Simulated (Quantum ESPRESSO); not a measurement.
# Sn (I4_1/amd): phonons by level of theory, part 2 of 3

Wanted: the same phonon run on Sn (I4_1/amd) at several levels.

Quantum ESPRESSO 7.5; DFT LDA, scalar-relativistic, plane waves, PseudoDojo norm-conserving pseudopotentials.

So far. Step 2 (A first look): No gap opens on this mesh, so smearing is kept; the start stands at -2.9 GPa. Step 4 (Self-consistent run for the response): The cell stands at -0.019 GPa, close enough for phonons.

**5. Zone-centre response**

At q = 0 one unit cell holds all displacements; symmetry groups them into irreducible representations that are solved one by one. With smeared occupations no response to a homogeneous field can be asked.

ph.in reads:

```
phonons
&inputph
   prefix = 'x'
   outdir = './tmp'
   fildyn = 'g.dyn'
   tr2_ph = 1.0d-18
   alpha_mix(1) = 0.4
   nmix_ph = 8
/
0.000000000000 0.000000000000 0.000000000000
```

The run is started by

```sh
$ OMP_NUM_THREADS=1 mpirun -n 4 ph.x -nk 4 -in ph.in > ph.out
```

What it wrote:

```text
[banners, grids, parts of the stress and lines that vanish by symmetry left out]
[banner, memory and clock lines left out]
Program PHONON v.7.5

     ./tmp/x.save/

     IMPORTANT: XC functional enforced from input :
     Exchange-correlation= PW
                           (   1   4   0   0   0   0   0)
     Any further DFT definition will be discarded
     Please, verify this is what you really want

     G-vector sticks info

     Reading collected, re-writing distributed wavefunctions in ./tmp/

     Number and degeneracy of irreps per q-point
       N         xq(1)         xq(2)         xq(3)   N irreps
       1   0.000000000   0.000000000   0.000000000       4
        1   2   1   2

     Calculation of q =    0.0000000   0.0000000   0.0000000

     phonons

     bravais-lattice index     =            0
     lattice parameter (alat)  =       8.2688  a.u.
     unit-cell volume          =     353.3861 (a.u.)^3
     number of atoms/cell      =            2
     number of atomic types    =            1
     kinetic-energy cut-off    =      72.0000  Ry
     charge density cut-off    =     288.0000  Ry
     convergence threshold     =      1.0E-18
     beta                      =       0.4000
     number of iterations used =            8
     Exchange-correlation= PW
                           (   1   4   0   0   0   0   0)

     celldm(1)=    8.26880  celldm(2)=    0.00000  celldm(3)=    0.00000
     celldm(4)=    0.00000  celldm(5)=    0.00000  celldm(6)=    0.00000

     crystal axes: (cart. coord. in units of alat)
               a(1) = ( -0.6601  0.6601  0.3587 )
               a(2) = (  0.6601 -0.6601  0.3587 )
               a(3) = (  0.6601  0.6601 -0.3587 )

     reciprocal axes: (cart. coord. in units 2 pi/alat)
               b(1) = ( -0.0000  0.7575  1.3940 )
               b(2) = (  0.7575 -0.0000  1.3940 )
               b(3) = (  0.7575  0.7575  0.0000 )

     Atoms inside the unit cell:

     Cartesian axes

     site n.  atom      mass           positions (alat units)
        1  Sn    118.7100   tau(    1) = (    0.00000    0.66006    0.17934  )
        2  Sn    118.7100   tau(    2) = (    0.00000    0.00000    0.00000  )

     Computing dynamical matrix for
                    q = (   0.0000000   0.0000000   0.0000000 )

     17 Sym.Ops. (with q -> -q+G )

     G cutoff =  498.7903  (  29217 G-vectors)     FFT grid: ( 48, 48, 48)

     number of k points=   244  Marzari-Vanderbilt smearing, width (Ry)=  0.0200

     PseudoPot. # 1 for Sn read from file:
     ./pseudo/Sn.upf
     Pseudo is Norm-conserving + core correction, Zval = 14.0
     Using radial grid of 1608 points,  6 beta functions with:
                l(1) =   0
                l(2) =   0
                l(3) =   1
                l(4) =   1
                l(5) =   2
                l(6) =   2

     Mode symmetry, D_4h(4/mmm) point group:

     Atomic displacements:
     There are    4 irreducible representations

     Representation     1      1 modes -  To be done

     Representation     2      2 modes -  To be done

     Representation     3      1 modes -  To be done

     Representation     4      2 modes -  To be done

     Alpha used in Ewald sum =   2.7000

     Representation #   1 mode #   1

     Self-consistent Calculation
      iter #   1   av.it.:   9.0
      thresh= 1.000E-02 alpha_mix =  0.400 |ddv_scf|^2 =  1.001E-05
      iter #   2   av.it.:  12.6
      thresh= 3.163E-04 alpha_mix =  0.400 |ddv_scf|^2 =  2.349E-07
      iter #   3   av.it.:  12.8
      thresh= 4.847E-05 alpha_mix =  0.400 |ddv_scf|^2 =  8.728E-09
      iter #   4   av.it.:  12.3
      thresh= 9.342E-06 alpha_mix =  0.400 |ddv_scf|^2 =  1.143E-10
      iter #   5   av.it.:  12.0
      thresh= 1.069E-06 alpha_mix =  0.400 |ddv_scf|^2 =  6.327E-12
      iter #   6   av.it.:  12.5
      thresh= 2.515E-07 alpha_mix =  0.400 |ddv_scf|^2 =  7.488E-14
      iter #   7   av.it.:  13.4
      thresh= 2.737E-08 alpha_mix =  0.400 |ddv_scf|^2 =  3.352E-15
      iter #   8   av.it.:  12.5
      thresh= 5.790E-09 alpha_mix =  0.400 |ddv_scf|^2 =  8.901E-17
      iter #   9   av.it.:  12.7
      thresh= 9.435E-10 alpha_mix =  0.400 |ddv_scf|^2 =  2.991E-18
      iter #  10   av.it.:  13.5
      thresh= 1.729E-10 alpha_mix =  0.400 |ddv_scf|^2 =  7.835E-21

     End of self-consistent calculation

     Convergence has been achieved

     Representation #   2 modes #   2   3

     Self-consistent Calculation
      iter #   1   av.it.:   9.5
      thresh= 1.000E-02 alpha_mix =  0.400 |ddv_scf|^2 =  1.228E-05
      iter #   2   av.it.:  13.9
      thresh= 3.505E-04 alpha_mix =  0.400 |ddv_scf|^2 =  1.187E-07
      iter #   3   av.it.:  13.7
      thresh= 3.446E-05 alpha_mix =  0.400 |ddv_scf|^2 =  4.155E-09
      iter #   4   av.it.:  13.7
      thresh= 6.446E-06 alpha_mix =  0.400 |ddv_scf|^2 =  1.449E-11
[...]
End of self-consistent calculation

     Convergence has been achieved

     Representation #   3 mode #   4

     Self-consistent Calculation
[...]
End of self-consistent calculation

     Convergence has been achieved

     Representation #   4 modes #   5   6

     Self-consistent Calculation
[...]
iter #   3   av.it.:  14.0
      thresh= 2.416E-05 alpha_mix =  0.400 |ddv_scf|^2 =  2.208E-09
      iter #   4   av.it.:  13.4
      thresh= 4.699E-06 alpha_mix =  0.400 |ddv_scf|^2 =  3.303E-11
      iter #   5   av.it.:  13.2
      thresh= 5.747E-07 alpha_mix =  0.400 |ddv_scf|^2 =  1.264E-12
      iter #   6   av.it.:  13.5
      thresh= 1.124E-07 alpha_mix =  0.400 |ddv_scf|^2 =  2.900E-14
      iter #   7   av.it.:  14.6
      thresh= 1.703E-08 alpha_mix =  0.400 |ddv_scf|^2 =  1.488E-16
      iter #   8   av.it.:  13.7
      thresh= 1.220E-09 alpha_mix =  0.400 |ddv_scf|^2 =  2.790E-17
      iter #   9   av.it.:  14.6
      thresh= 5.282E-10 alpha_mix =  0.400 |ddv_scf|^2 =  5.484E-19

     End of self-consistent calculation

     Convergence has been achieved

     Number of q in the star =    1
     List of q in the star:
          1   0.000000000   0.000000000   0.000000000

     Diagonalizing the dynamical matrix

     q = (    0.000000000   0.000000000   0.000000000 )

 **************************************************************************
     freq (    1) =       0.055008 [THz] =       1.834871 [cm-1]
     freq (    2) =       0.063267 [THz] =       2.110354 [cm-1]
     freq (    3) =       0.063267 [THz] =       2.110354 [cm-1]
     freq (    4) =       1.340672 [THz] =      44.720013 [cm-1]
     freq (    5) =       4.017782 [THz] =     134.018771 [cm-1]
     freq (    6) =       4.017782 [THz] =     134.018771 [cm-1]
 **************************************************************************

     Mode symmetry, D_4h(4/mmm) point group:

     freq (   1-   1) =          1.8  [cm-1]   --> A_2u X_4' M_4'  I
     freq (   2-   3) =          2.1  [cm-1]   --> E_u  X_5' M_5'  I
     freq (   4-   4) =         44.7  [cm-1]   --> B_1g X_2  M_2   R
     freq (   5-   6) =        134.0  [cm-1]   --> E_g  X_5  M_5   R
```

The job ended after 26 min (4 MPI ranks of Arm Neoverse V1, shared host).

This step gave:

| Item | Value |
| --- | --- |
| largest acoustic frequency at the zone centre before the sum rule | 2.11 cm⁻¹ |
| highest optical zone-centre mode (no LO-TO term) | 134.0 cm⁻¹ |
| lowest optical zone-centre mode | 44.72 cm⁻¹ |

The acoustic modes at Γ come out as far as 2.1 cm⁻¹ from zero, where they should vanish, a small numerical error.

**6. Modes with the sum rule**

A rigid shift of the crystal must cost nothing, but grids and finite bases break this; the acoustic sum rule is imposed before the matrix is diagonalised again.

dynmat.in reads:

```
&input
   fildyn = 'g.dyn'
   asr = 'crystal'
   fileig = 'dynmat.eig'
/
```

The run is started by

```sh
$ dynmat.x -in dynmat.in > dynmat.out
```

What it wrote:

```text
[banner, memory and clock lines left out]
Program DYNMAT v.7.5

     Reading Dynamical Matrix from file g.dyn
     ...Force constants read
     ...epsilon and Z* not read (not found on file)
     Acoustic Sum Rule: || Z*(ASR) - Z*(orig)|| =    0.000000E+00
     Acoustic Sum Rule: ||dyn(ASR) - dyn(orig)||=    6.416122E-05
     A direction for q was not specified:TO-LO splitting will be absent

     Polarizability (A^3 units)
     multiply by 1.000000 for Clausius-Mossotti correction
         0.000000    0.000000    0.000000
         0.000000    0.000000    0.000000
         0.000000    0.000000    0.000000

     IR activities are in (D/A)^2/amu units

# mode   [cm-1]    [THz]      IR
    1     -0.00   -0.0000    0.0000
    2     -0.00   -0.0000    0.0000
    3      0.00    0.0000    0.0000
    4     44.72    1.3407    0.0000
    5    134.02    4.0178    0.0000
    6    134.02    4.0178    0.0000
```

Wall time 0.45 s (1 thread).

Unit eigenvectors of the mass-weighted matrix after the sum rule; no LO-TO term. Modes at Γ:

```
mode  frequency (cm⁻¹)  symmetry
   1               0.0  acoustic
   2               0.0  acoustic
   3               0.0  acoustic
   4              44.7       B1g
   5             134.0        Eg
   6             134.0        Eg
```

Displacements in mode 4 (44.7 cm⁻¹), the largest set to 1:
```
Sn1  0.00  0.00  1.00
Sn2  0.00  0.00 -1.00
```

Displacements in mode 6 (134.0 cm⁻¹), the largest set to 1:
```
Sn1  1.00  0.00  0.00
Sn2 -1.00  0.00  0.00
```

The rule moves no optical mode by more than 0.1 cm⁻¹.

**7. Relaxing the cell and atoms, PBE, PseudoDojo NC**

Each level has its own equilibrium cell, and frequencies belong to that cell.

The potential files change with the level, under the same file names as before.

This step: DFT PBE, scalar-relativistic, plane waves, PseudoDojo norm-conserving pseudopotentials (Quantum ESPRESSO 7.5).

relax.in reads:

```
&control
   calculation = 'vc-relax'
   prefix = 'x'
   outdir = './tmp'
   pseudo_dir = './pseudo'
   tprnfor = .true.
   tstress = .true.
   forc_conv_thr = 2.0d-05
   etot_conv_thr = 1.0d-07
   nstep = 40
/
&system
   ibrav = 0
   nat = 2
   ntyp = 1
   ecutwfc = 86
   occupations = 'smearing'
   smearing = 'mv'
   degauss = 0.02
/
&electrons
   conv_thr = 1.0d-11
   mixing_beta = 0.7
   electron_maxstep = 100
/
&ions
/
&cell
   press_conv_thr = 0.2
/
ATOMIC_SPECIES
 Sn    118.7100  Sn.upf
CELL_PARAMETERS angstrom
    -2.888193729    2.888193729    1.569423800
     2.888193729   -2.888193729    1.569423800
     2.888193729    2.888193729   -1.569423800
ATOMIC_POSITIONS crystal
 Sn     0.750000000   0.250000000   0.500000000
 Sn     0.000000000   0.000000000   0.000000000
K_POINTS automatic
 14 14 14 0 0 0
```

The run is started by

```sh
$ OMP_NUM_THREADS=1 mpirun -n 4 pw.x -nk 4 -in relax.in > relax.out
```

What it wrote:

```text
[banners, grids, parts of the stress and lines that vanish by symmetry left out]
[banner, memory and clock lines left out]
Program PWSCF v.7.5

[...]
kinetic-energy cutoff     =      86.0000  Ry
     charge density cutoff     =     344.0000  Ry
     scf convergence threshold =      1.0E-11
[...]
energy convergence thresh.=      1.0E-07
     force convergence thresh. =      2.0E-05
     press convergence thresh. =      2.0E-01
     Exchange-correlation= PBE
                           (   1   4   3   4   0   0   0)
[...]
16 Sym. Ops., with inversion, found ( 8 have fractional translation)
[...]
number of k points=   244  Marzari-Vanderbilt smearing, width (Ry)=  0.0200
[...]
End of self-consistent calculation
[...]
the Fermi energy is    11.6039 ev
!    total energy              =    -315.22051208 Ry
[...]
(   1   4   3   4   0   0   0)
[...]
16 Sym. Ops., with inversion, found ( 8 have fractional translation)
[...]
number of k points=   244  Marzari-Vanderbilt smearing, width (Ry)=  0.0200
[...]
c_bands:  1 eigenvalues not converged
     c_bands:  1 eigenvalues not converged
     c_bands:  1 eigenvalues not converged
     c_bands:  1 eigenvalues not converged
[...]
End of self-consistent calculation
[...]
the Fermi energy is    10.3328 ev
!    total energy              =    -315.22511897 Ry
[...]
convergence has been achieved in  10 iterations
[...]
atom    1 type  1   force =     0.00000000    0.00000000   -0.00000000
     atom    2 type  1   force =     0.00000000    0.00000000    0.00000000
     Total force =     0.000000     Total SCF correction =     0.000000
[...]
total   stress  (Ry/bohr**3)                   (kbar)     P=       -0.02
[...]
XML data file, charge density, pseudopotentials, collected wavefunctions
```

It took 14 min on 4 MPI ranks; 56 min of CPU time.

Relaxation path:

```
step  energy less that of the first step (eV)  largest force (eV/Å)  pressure (GPa)  volume (Å³)
   1                                   0.0000                0.0000            4.81        52.37
   2                                  -0.0322                0.0000            3.19        53.66
   3                                  -0.0538                0.0000            1.62        55.11
   4                                  -0.0624                0.0000            0.16        56.69
   5                                  -0.0625                0.0000            0.01        56.86
   6                                  -0.0625                0.0000            0.00        56.87
   7                                  -0.0625                0.0000           -0.01        56.88
   8                                  -0.0625                0.0000           -0.01        56.89
   9                                  -0.0625                0.0000           -0.01        56.88
  10                                  -0.0627                0.0000            0.00        56.88
```

```
conventional cell, symmetrised  before  after  change
                         a (Å)   5.776  5.941  +2.8 %
                         b (Å)   5.776  5.941  +2.8 %
                         c (Å)   3.139  3.223  +2.7 %
              volume (Å³/atom)   26.18  28.44  +8.6 %
```

Final coordinates:

```
Sn
1.0
    -2.97042    2.97042    1.61171
     2.97042   -2.97042    1.61171
     2.97042    2.97042   -1.61171
Sn
2
Direct
  0.75000 0.25000 0.50000
  0.00000 0.00000 0.00000
```

Numbers from this step:

```
volume per atom : 28.44 Å³
pressure        : -0.002667 GPa
```

The volume changes by +8.6 % from the cell with which this run began.

**8. Self-consistent run for the response, PBE, PseudoDojo NC**

scf.in reads:

```
&control
   calculation = 'scf'
   prefix = 'x'
   outdir = './tmp'
   pseudo_dir = './pseudo'
   tprnfor = .true.
   tstress = .true.
/
&system
   ibrav = 0
   nat = 2
   ntyp = 1
   ecutwfc = 72.0
   occupations = 'smearing'
   smearing = 'mv'
   degauss = 0.02
/
&electrons
   conv_thr = 1.0d-12
   mixing_beta = 0.7
   electron_maxstep = 100
/
ATOMIC_SPECIES
 Sn    118.7100  Sn.upf
CELL_PARAMETERS angstrom
    -2.970421316    2.970421316    1.611708768
     2.970421316   -2.970421316    1.611708768
     2.970421316    2.970421316   -1.611708768
ATOMIC_POSITIONS crystal
 Sn     0.750000000   0.250000000   0.500000000
 Sn     0.000000000   0.000000000   0.000000000
K_POINTS automatic
 14 14 14 0 0 0
```

The run is started by

```sh
$ OMP_NUM_THREADS=1 mpirun -n 4 pw.x -nk 4 -in scf.in > scf.out
```

What it wrote:

```text
[banners, grids, parts of the stress and lines that vanish by symmetry left out]
[banner, memory and clock lines left out]
Program PWSCF v.7.5

[...]
kinetic-energy cutoff     =      72.0000  Ry
     charge density cutoff     =     288.0000  Ry
     scf convergence threshold =      1.0E-12
[...]
Exchange-correlation= PBE
                           (   1   4   3   4   0   0   0)
[...]
16 Sym. Ops., with inversion, found ( 8 have fractional translation)
[...]
number of k points=   244  Marzari-Vanderbilt smearing, width (Ry)=  0.0200
[...]
End of self-consistent calculation
[...]
the Fermi energy is    10.3328 ev
!    total energy              =    -315.22507588 Ry
[...]
convergence has been achieved in   8 iterations
[...]
atom    1 type  1   force =    -0.00000000    0.00000000    0.00000000
     atom    2 type  1   force =     0.00000000   -0.00000000   -0.00000000
     Total force =     0.000000     Total SCF correction =     0.000000
[...]
total   stress  (Ry/bohr**3)                   (kbar)     P=       -0.17
[...]
XML data file, charge density, pseudopotentials, collected wavefunctions
```

Elapsed: 82 s, on 4 MPI ranks; 5.4 min of CPU time.

Read from the output:

```
pressure : -0.01700 GPa
```

**9. Zone-centre response, PBE, PseudoDojo NC**

It starts from a fresh copy of the ground state of step 8.

ph.in is that of step 5.

The run is started by

```sh
$ OMP_NUM_THREADS=1 mpirun -n 4 ph.x -nk 4 -in ph.in > ph.out
```

What it wrote:

```text
[banners, grids, parts of the stress and lines that vanish by symmetry left out]
[banner, memory and clock lines left out]
Program PHONON v.7.5

[...]
Exchange-correlation= PBE
                           (   1   4   3   4   0   0   0)
[...]
kinetic-energy cut-off    =      72.0000  Ry
     charge density cut-off    =     288.0000  Ry
     convergence threshold     =      1.0E-18
[...]
Exchange-correlation= PBE
                           (   1   4   3   4   0   0   0)
[...]
q = (   0.0000000   0.0000000   0.0000000 )
     17 Sym.Ops. (with q -> -q+G )
     G cutoff =  527.3945  (  31649 G-vectors)     FFT grid: ( 48, 48, 48)
     number of k points=   244  Marzari-Vanderbilt smearing, width (Ry)=  0.0200
[...]
Mode symmetry, D_4h(4/mmm) point group:
[...]
Representation #   1 mode #   1
[...]
End of self-consistent calculation
     Convergence has been achieved
     Representation #   2 modes #   2   3
[...]
End of self-consistent calculation
     Convergence has been achieved
     Representation #   3 mode #   4
[...]
End of self-consistent calculation
     Convergence has been achieved
     Representation #   4 modes #   5   6
[...]
End of self-consistent calculation
     Convergence has been achieved
[...]
q = (    0.000000000   0.000000000   0.000000000 )
[...]
freq (    1) =      -0.074385 [THz] =      -2.481224 [cm-1]
     freq (    2) =      -0.074385 [THz] =      -2.481224 [cm-1]
     freq (    3) =      -0.069884 [THz] =      -2.331073 [cm-1]
     freq (    4) =       1.238498 [THz] =      41.311850 [cm-1]
     freq (    5) =       3.598427 [THz] =     120.030610 [cm-1]
     freq (    6) =       3.598427 [THz] =     120.030610 [cm-1]
[...]
Mode symmetry, D_4h(4/mmm) point group:
     freq (   1-   2) =         -2.5  [cm-1]   --> E_u  X_5' M_5'  I
     freq (   3-   3) =         -2.3  [cm-1]   --> A_2u X_4' M_4'  I
     freq (   4-   4) =         41.3  [cm-1]   --> B_1g X_2  M_2   R
     freq (   5-   6) =        120.0  [cm-1]   --> E_g  X_5  M_5   R
```

It took 31 min on 4 MPI ranks; 2.1 h of CPU time.

Numbers from this step:

* largest acoustic frequency at the zone centre before the sum rule: -2.48 cm⁻¹
* highest optical zone-centre mode (no LO-TO term): 120.0 cm⁻¹
* lowest optical zone-centre mode: 41.31 cm⁻¹

The acoustic modes at Γ come out as far as 2.5 cm⁻¹ from zero, where they should vanish, a small numerical error.

**10. Modes with the sum rule, PBE, PseudoDojo NC**

dynmat.in is that of step 6.

The run is started by

```sh
$ dynmat.x -in dynmat.in > dynmat.out
```

What it wrote:

```text
[banner, memory and clock lines left out]
Program DYNMAT v.7.5

     Reading Dynamical Matrix from file g.dyn
     ...Force constants read
     ...epsilon and Z* not read (not found on file)
     Acoustic Sum Rule: || Z*(ASR) - Z*(orig)|| =    0.000000E+00
     Acoustic Sum Rule: ||dyn(ASR) - dyn(orig)||=    9.221042E-05
     A direction for q was not specified:TO-LO splitting will be absent

     Polarizability (A^3 units)
     multiply by 1.000000 for Clausius-Mossotti correction
         0.000000    0.000000    0.000000
         0.000000    0.000000    0.000000
         0.000000    0.000000    0.000000

     IR activities are in (D/A)^2/amu units

# mode   [cm-1]    [THz]      IR
    1     -0.00   -0.0000    0.0000
    2      0.00    0.0000    0.0000
    3      0.00    0.0000    0.0000
    4     41.31    1.2385    0.0000
    5    120.03    3.5984    0.0000
    6    120.03    3.5984    0.0000
```

The job ended after 0.46 s (1 thread).

Unit eigenvectors of the mass-weighted matrix after the sum rule; no LO-TO term. Modes at Γ:

```
mode  frequency (cm⁻¹)  symmetry
   1               0.0  acoustic
   2               0.0  acoustic
   3               0.0  acoustic
   4              41.3       B1g
   5             120.0        Eg
   6             120.0        Eg
```

With PBE and PseudoDojo NC the highest optical mode lies at 120 cm⁻¹, -10.4 % from the first level, in a cell 8.6 % larger.

(Continued in part 3 of 3.)

[Host names and launcher messages were left out of these logs when they were recorded.]

[Logs are printed without paths, hosts, clocks, repeated set-up lines and the standing remarks that a program may print on its own settings, such as how far it seeks lower states.]

[Hosts, paths, dates, database ids (printed as entryN), source tags and the programs' standing remarks are cut or masked in the printed files.]
